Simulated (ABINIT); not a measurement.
# Quasiparticle gap of TlBr (Pm-3m) in ABINIT, part 3 of 3

Aim: the G0W0 gap of TlBr (Pm-3m) on PBE, step by step.

ABINIT 10.8.3; PBE and many-body steps on it, plane waves. Known limits of the many-body steps: not at the basis limit; exchange with frozen shells missing; no spin-orbit coupling; coarse k mesh.

So far. Step 3 (Bands along the symmetry lines): The gap is 1.863 eV, as in the run before at this level. Step 4 (Empty states on the mesh, 2×2×2 mesh, 55 bands): On this mesh the gap is 1.863 eV.

**5. Screening, 2×2×2 mesh, 51 bands, screening to 106.1 eV**

The RPA dielectric matrix is built and inverted for each q.

This step: RPA screening on PBE, plane waves, norm-conserving pseudopotentials.

run.abi reads:

```
acell 3*1.0 Angstrom
rprim 
  3.980000000000 0.000000000000 0.000000000000
  0.000000000000 3.980000000000 0.000000000000
  0.000000000000 0.000000000000 3.980000000000
ntypat 2
znucl 81 35
natom 2
typat 1 2
xred 
  0.000000000000 0.000000000000 0.000000000000
  0.500000000000 0.500000000000 0.500000000000
pp_dirpath "pseudos"
pseudos "Tl.upf, Br.upf"
ecut 27
ngkpt 2 2 2
nshiftk 1
shiftk 0 0 0
kptopt 1
chksymbreak 0
istwfk *1
occopt 1
irdwfk 1
optdriver 3
nband 51
ecuteps 3.9
inclvkb 2
awtr 1
symchi 1
indata_prefix "in"
outdata_prefix "out"
tmpdata_prefix "tmp"
```

Started as:

```console
OMP_NUM_THREADS=1 mpirun -n 4 abinit run.abi > log
```

Numbers of over 12 decimals in the logs are rounded to 6 here.

The program printed:

```text
.Version 10.8.3 of ABINIT. v10.8.2 released Aug 2026.

 Symmetries : space group Pm -3 m (#221); Bravais cP (primitive cubic)
[... echo of the input left out ...]
== DATASET  1 ==================================================================
-   mpi_nproc: 4, omp_nthreads: 1 (-1 if OMP is not activated)

--- !DatasetInfo
iteration_state: {dtset: 1, }
dimensions: {natom: 2, nkpt: 4, mband: 51, nsppol: 1, nspinor: 1, nspden: 1, mpw: 2897, }
cutoff_energies: {ecut:  27.0, pawecutdg:  -1.0, }
electrons: {nelect:   2.00000000E+01, charge:   0.00000000E+00, occopt:   1.00000000E+00, tsmear:   1.00000000E-02, }

 SCREENING: Calculation of the susceptibility and dielectric matrices

 Based on a program developped by R.W. Godby, V. Olevano, G. Onida, and L. Reining.
 Incorporated in ABINIT by V. Olevano, G.-M. Rignanese, and M. Torrent.
.Using double precision arithmetic ; gwpc =  8

[... cell and pseudopotentials left out ...]
--------------------------------------------------------------------------------

 ==== K-mesh for the wavefunctions ====
 Number of points in the irreducible wedge :     4
[... list of points left out ...]
 Together with 48 symmetry operations and time-reversal symmetry
 yields     8 points in the full Brillouin Zone.

 ==== Q-mesh for the screening function ====
 Number of points in the irreducible wedge :     4
[... list of points left out ...]
 Together with 48 symmetry operations and time-reversal symmetry
 yields     8 points in the full Brillouin Zone.

 setmesh: FFT mesh size selected  =    25x   25x   25
          total number of points  =        15625

 vcoul_init : cutoff-mode = AUXILIARY_FUNCTION
 q-points for optical limit:   1
     1)      0.000010    0.000020    0.000030

- screening: taking advantage of time-reversal symmetry
- Maximum band index for partially occupied states nbvw = 10
- Remaining bands to be divided among processors   nbcw = 41
- Number of bands treated by each node ~10

 Number of electrons calculated from density =   20.0000; Expected =   20.0000
 average of density, n =  0.047009
 r_s =    1.7189
 omega_plasma =   20.9145 [eV]

 calculating chi0 at frequencies [eV] :
  1    0.000000E+00    0.000000E+00
  2    0.000000E+00    2.091451E+01

--------------------------------------------------------------------------------
  q-point number  1        q = ( 0.000000, 0.000000, 0.000000) [r.l.u.]
--------------------------------------------------------------------------------
[... chi0 elements left out ...]
 For q-point:  0.000010 0.000020 0.000030
  dielectric constant =  15.9701
  dielectric constant without local fields =  18.1575

  Average fulfillment of the sum rule on Im[epsilon] for q-point    1 :     61.37  [%]
[... wings left out ...]
  q-point number  2        q = ( 0.500000, 0.000000, 0.000000) [r.l.u.]
--------------------------------------------------------------------------------
[... chi0 elements left out ...]
  Average fulfillment of the sum rule on Im[epsilon] for q-point    2 :     79.96  [%]

 [... 2 further q-points ...]
```

Elapsed: 3.2 s, on 4 MPI ranks of Arm Neoverse V1, shared host; peak memory 0.38 GiB.

Numbers from this step:

```
ε∞ with local fields, on this mesh, along the program's q direction : 15.97
the same without local fields                                       : 18.16
plasma frequency                                                    : 20.91 eV
plane waves in the screening matrix                                 : 171
```

Local fields lower ε∞ by 12 %. On a Γ-centred mesh this coarse the value itself is usually too large, while a short band sum pulls it down.

**6. Self-energy, 2×2×2 mesh, 51 bands, screening to 106.1 eV**

The self-energy is evaluated for the states that the input lists, and the levels follow from it, in one-shot runs by the linearised quasiparticle equation.

This step: G0W0 on PBE, plane waves, norm-conserving pseudopotentials.

Changes to run.abi since step 5:

```diff
@@ -23,8 +23,17 @@
 irdwfk 1
-optdriver 3
+optdriver 4
 nband 51
+gwcalctyp 0
+ecutsigx 27
+symsigma 1
+nkptgw 2
+kptgw 
+  0.5000000000 0.0000000000 0.0000000000
+  0.0000000000 0.0000000000 0.0000000000
+bdgw 
+  8 13
+  8 12
 ecuteps 3.9
-inclvkb 2
-awtr 1
-symchi 1
+irdscr 1
+ppmodel 1
 indata_prefix "in"
```

The program printed:

```text
.Version 10.8.3 of ABINIT. v10.8.2 released Aug 2026.

 Symmetries : space group Pm -3 m (#221); Bravais cP (primitive cubic)
[... echo of the input left out ...]
== DATASET  1 ==================================================================
-   mpi_nproc: 4, omp_nthreads: 1 (-1 if OMP is not activated)

--- !DatasetInfo
iteration_state: {dtset: 1, }
dimensions: {natom: 2, nkpt: 4, mband: 51, nsppol: 1, nspinor: 1, nspden: 1, mpw: 2897, }
cutoff_energies: {ecut:  27.0, pawecutdg:  -1.0, }
electrons: {nelect:   2.00000000E+01, charge:   0.00000000E+00, occopt:   1.00000000E+00, tsmear:   1.00000000E-02, }

 SIGMA: Calculation of the GW corrections

 Based on a program developped by R.W. Godby, V. Olevano, G. Onida, and L. Reining.
 Incorporated in ABINIT by V. Olevano, G.-M. Rignanese, and M. Torrent.
.Using double precision arithmetic ; gwpc =  8

[... cell and pseudopotentials left out ...]
--------------------------------------------------------------------------------

 ==== K-mesh for the wavefunctions ====
 Number of points in the irreducible wedge :     4
[... list of points left out ...]
 Together with 48 symmetry operations and time-reversal symmetry
 yields     8 points in the full Brillouin Zone.

 ==== Q-mesh for screening function ====
 Number of points in the irreducible wedge :     4
[... list of points left out ...]
 Together with 48 symmetry operations and time-reversal symmetry
 yields     8 points in the full Brillouin Zone.

 vcoul_init : cutoff-mode = AUXILIARY_FUNCTION
 q-points for optical limit:   1
     1)      0.000010    0.000020    0.000030
 setmesh: FFT mesh size selected  =    36x   36x   36
          total number of points  =        46656

 Number of electrons calculated from density =   20.0000; Expected =   20.0000
 average of density, n =  0.047009
 r_s =    1.7189
 omega_plasma =   20.9145 [eV]

 === KS Band Gaps ===
  >>>> For spin  1
   Minimum direct gap =   1.8632 [eV], located at k-point      :   0.5000  0.0000  0.0000
   Fundamental gap    =   1.8632 [eV], Top of valence bands at :   0.5000  0.0000  0.0000
                                       Bottom of conduction at :   0.5000  0.0000  0.0000
 SIGMA fundamental parameters:
 PLASMON POLE MODEL  1
 number of plane-waves for SigmaX                 2897
 number of plane-waves for SigmaC and W            171
 number of plane-waves for wavefunctions          2897
 number of bands                                    51
 number of independent spin polarizations            1
 number of spinorial components                      1
 number of k-points in IBZ                           4
 number of q-points in IBZ                           4
 number of symmetry operations                      48
 number of k-points in BZ                            8
 number of q-points in BZ                            8
 number of frequencies for dSigma/dE                 9
 frequency step for dSigma/dE [eV]                0.25
 number of omega for Sigma on real axis              0
 max omega for Sigma on real axis  [eV]           0.00
 zcut for avoiding poles [eV]                     0.10

 EPSILON^-1 parameters (SCR file):
 dimension of the eps^-1 matrix on file            171
 dimension of the eps^-1 matrix used               171
 number of plane-waves for wavefunctions          2897
 number of bands                                    51
 number of q-points in IBZ                           4
 number of frequencies                               2
 number of real frequencies                          1
 number of imag frequencies                          1

 matrix elements of self-energy operator (all in [eV])

 Perturbative Calculation

--- !SelfEnergy_ee
iteration_state: {dtset: 1, }
kpoint     : [   0.500,    0.000,    0.000, ]
spin       : 1
KS_gap     :    1.863
QP_gap     :    2.329
Delta_QP_KS:    0.466
data: !SigmaeeData |
     Band     E0 <VxcDFT>   SigX SigC(E0)      Z dSigC/dE  Sig(E)    E-E0       E
        8   1.391 -13.101 -16.613   3.284   0.781  -0.281 -13.278  -0.177   1.214
        9   1.391 -13.101 -16.613   3.284   0.781  -0.281 -13.278  -0.177   1.214
       10   2.190 -13.375 -15.870   2.208   0.793  -0.262 -13.602  -0.227   1.964
       11   4.053  -8.537  -5.207  -3.036   0.815  -0.227  -8.297   0.239   4.293
       12   7.964  -9.384  -5.600  -3.212   0.812  -0.232  -8.920   0.464   8.427
       13   7.964  -9.384  -5.600  -3.212   0.812  -0.232  -8.920   0.464   8.427

--- !SelfEnergy_ee
iteration_state: {dtset: 1, }
kpoint     : [   0.000,    0.000,    0.000, ]
spin       : 1
KS_gap     :    8.318
QP_gap     :    9.145
Delta_QP_KS:    0.827
data: !SigmaeeData |
     Band     E0 <VxcDFT>   SigX SigC(E0)      Z dSigC/dE  Sig(E)    E-E0       E
        8   0.893 -12.426 -16.077   3.279   0.779  -0.283 -12.717  -0.291   0.602
        9   0.893 -12.426 -16.077   3.279   0.779  -0.283 -12.717  -0.291   0.602
       10   0.893 -12.426 -16.077   3.279   0.779  -0.283 -12.717  -0.291   0.602
       11   9.211  -7.982  -3.334  -3.988   0.812  -0.231  -7.445   0.536   9.747
       12   9.211  -7.982  -3.334  -3.988   0.812  -0.231  -7.445   0.536   9.747

== END DATASET(S) ==============================================================
================================================================================

 -outvars: echo values of variables after computation  --------
           etotal      0.0000000000E+00
            nband          51
             nkpt           4
          spgroup         221
 [... the other variables as echoed above ...]

 Calculation completed.
```

Elapsed: 3.6 s, on 4 MPI ranks; peak memory 0.41 GiB.

Numbers from this step:

```yaml
g0w0_gap_on_the_points_computed: 2.329 eV
starting_gap_on_the_mesh: 1.863 eV
k_of_the_valence_top: 0.5, 0, 0
k_of_the_conduction_bottom: 0.5, 0, 0
z_at_the_valence_top: 0.793
z_at_the_conduction_bottom: 0.815
least_direct_g0w0_gap_on_the_computed_points: 2.329 eV
```

The gap on the mesh goes from 1.86 eV to 2.33 eV, a correction of +0.47 eV.

Limits: finite bands, cutoff and mesh; exchange with frozen shells missing; no spin-orbit coupling; coarse k mesh. v1 is the top filled band, c1 the lowest empty one. Levels before and after the correction, in eV, zero at the valence-band top of each column:

|  | conduction bottom | valence top |
| --- | --- | --- |
| Kohn-Sham | 1.86 | 0.00 |
| G0W0 | 2.33 | 0.00 |

|  | level | energy (eV) |
| --- | --- | --- |
| Kohn-Sham | (0.5 0 0) v3-v2 | -0.799 |
| Kohn-Sham | (0.5 0 0) v1 | 0.000 |
| Kohn-Sham | (0.5 0 0) c1 | 1.863 |
| Kohn-Sham | (0.5 0 0) c2-c3 | 5.773 |
| G0W0 | (0.5 0 0) v3-v2 | -0.750 |
| G0W0 | (0.5 0 0) v1 | 0.000 |
| G0W0 | (0.5 0 0) c1 | 2.329 |
| G0W0 | (0.5 0 0) c2-c3 | 6.463 |

**7. Where the time went**

Times are wall times on 4 MPI ranks of Arm Neoverse V1, shared host, good to a factor of about two.

| step | time | share | memory (GiB) |
| --- | --- | --- | --- |
| ground state | 8.5 s | 27 % | 0.28 |
| bands along the symmetry lines | 10 s | 32 % | 0.27 |
| empty states on the mesh | 6.2 s | 20 % | 0.25 |
| screening | 3.2 s | 10 % | 0.38 |
| self-energy | 3.6 s | 11 % | 0.41 |

**8. What came out**

| Property | Result |
| --- | --- |
| PBE gap | 1.86 eV, direct |
| G0W0 gap on the mesh | 2.33 eV |
| GW settings | 2×2×2 mesh, 51 bands, screening to 106.1 eV, Godby-Needs plasmon pole |
| known limits | not at the basis limit; exchange with frozen shells missing; no spin-orbit coupling; coarse k mesh |

G0W0 moves the gap on the mesh from 1.86 eV to 2.33 eV (+0.47 eV), with Z of 0.79 and 0.81 at the edges. Local fields lower the RPA ε∞ on this mesh from 18.16 to 15.97; a Γ-centred mesh this coarse tends to raise both, most where the direct gap is narrow, while a short band sum lowers them. Only 2 of the mesh's irreducible points were corrected, so a valley elsewhere could overtake. Bands and cutoff are finite, so the gap is not at the basis limit. The miss can reach some tenths of an eV and take either sign; the mesh is an error of its own. In the G0W0 run levels were corrected at 2 k points alone, so a gap called «on the mesh» is the least over those, and an edge elsewhere would be missed. The 2×2×2 mesh is coarse for this cell, which bears on the long-range parts of exchange and screening. Where an edge is built on 6p states of lead, bismuth or thallium, scalar-relativistic gaps usually stand too wide, by a few tenths to over one eV. The norm-conserving file of at least one element keeps a d shell over frozen s and p shells of the same row. Exchange with those shells is missing from the self-energy, an error of 0.3 to 0.9 eV in cases checked, whose sign depends on which edge lies on those atoms. The many-body steps are scalar-relativistic: spin-orbit coupling is not in them.

[Paths, hosts, dates, memory and timing lines, banners, echoed tables and standing remarks are left out of the program output.]

[Logs are printed without paths, hosts, clocks, repeated set-up lines and the standing remarks that a program may print on its own settings, such as how far it seeks lower states.]

[Runs of the session that timed out or met a known fault of the program may be left out.]

[Hosts, paths, dates, database ids (printed as entryN), source tags and the programs' standing remarks are cut or masked in the printed files.]

[G0W0 gaps are taken among the corrected bands and points alone; a level outside them can change the order at an edge.]

[Where the unnamed code stands beside ABINIT at settings called matched, ABINIT's density can come from a denser mesh and the files from another edition; pairs whose starting gaps differed by over 0.03 eV were left out, so agreement reads better than it is.]
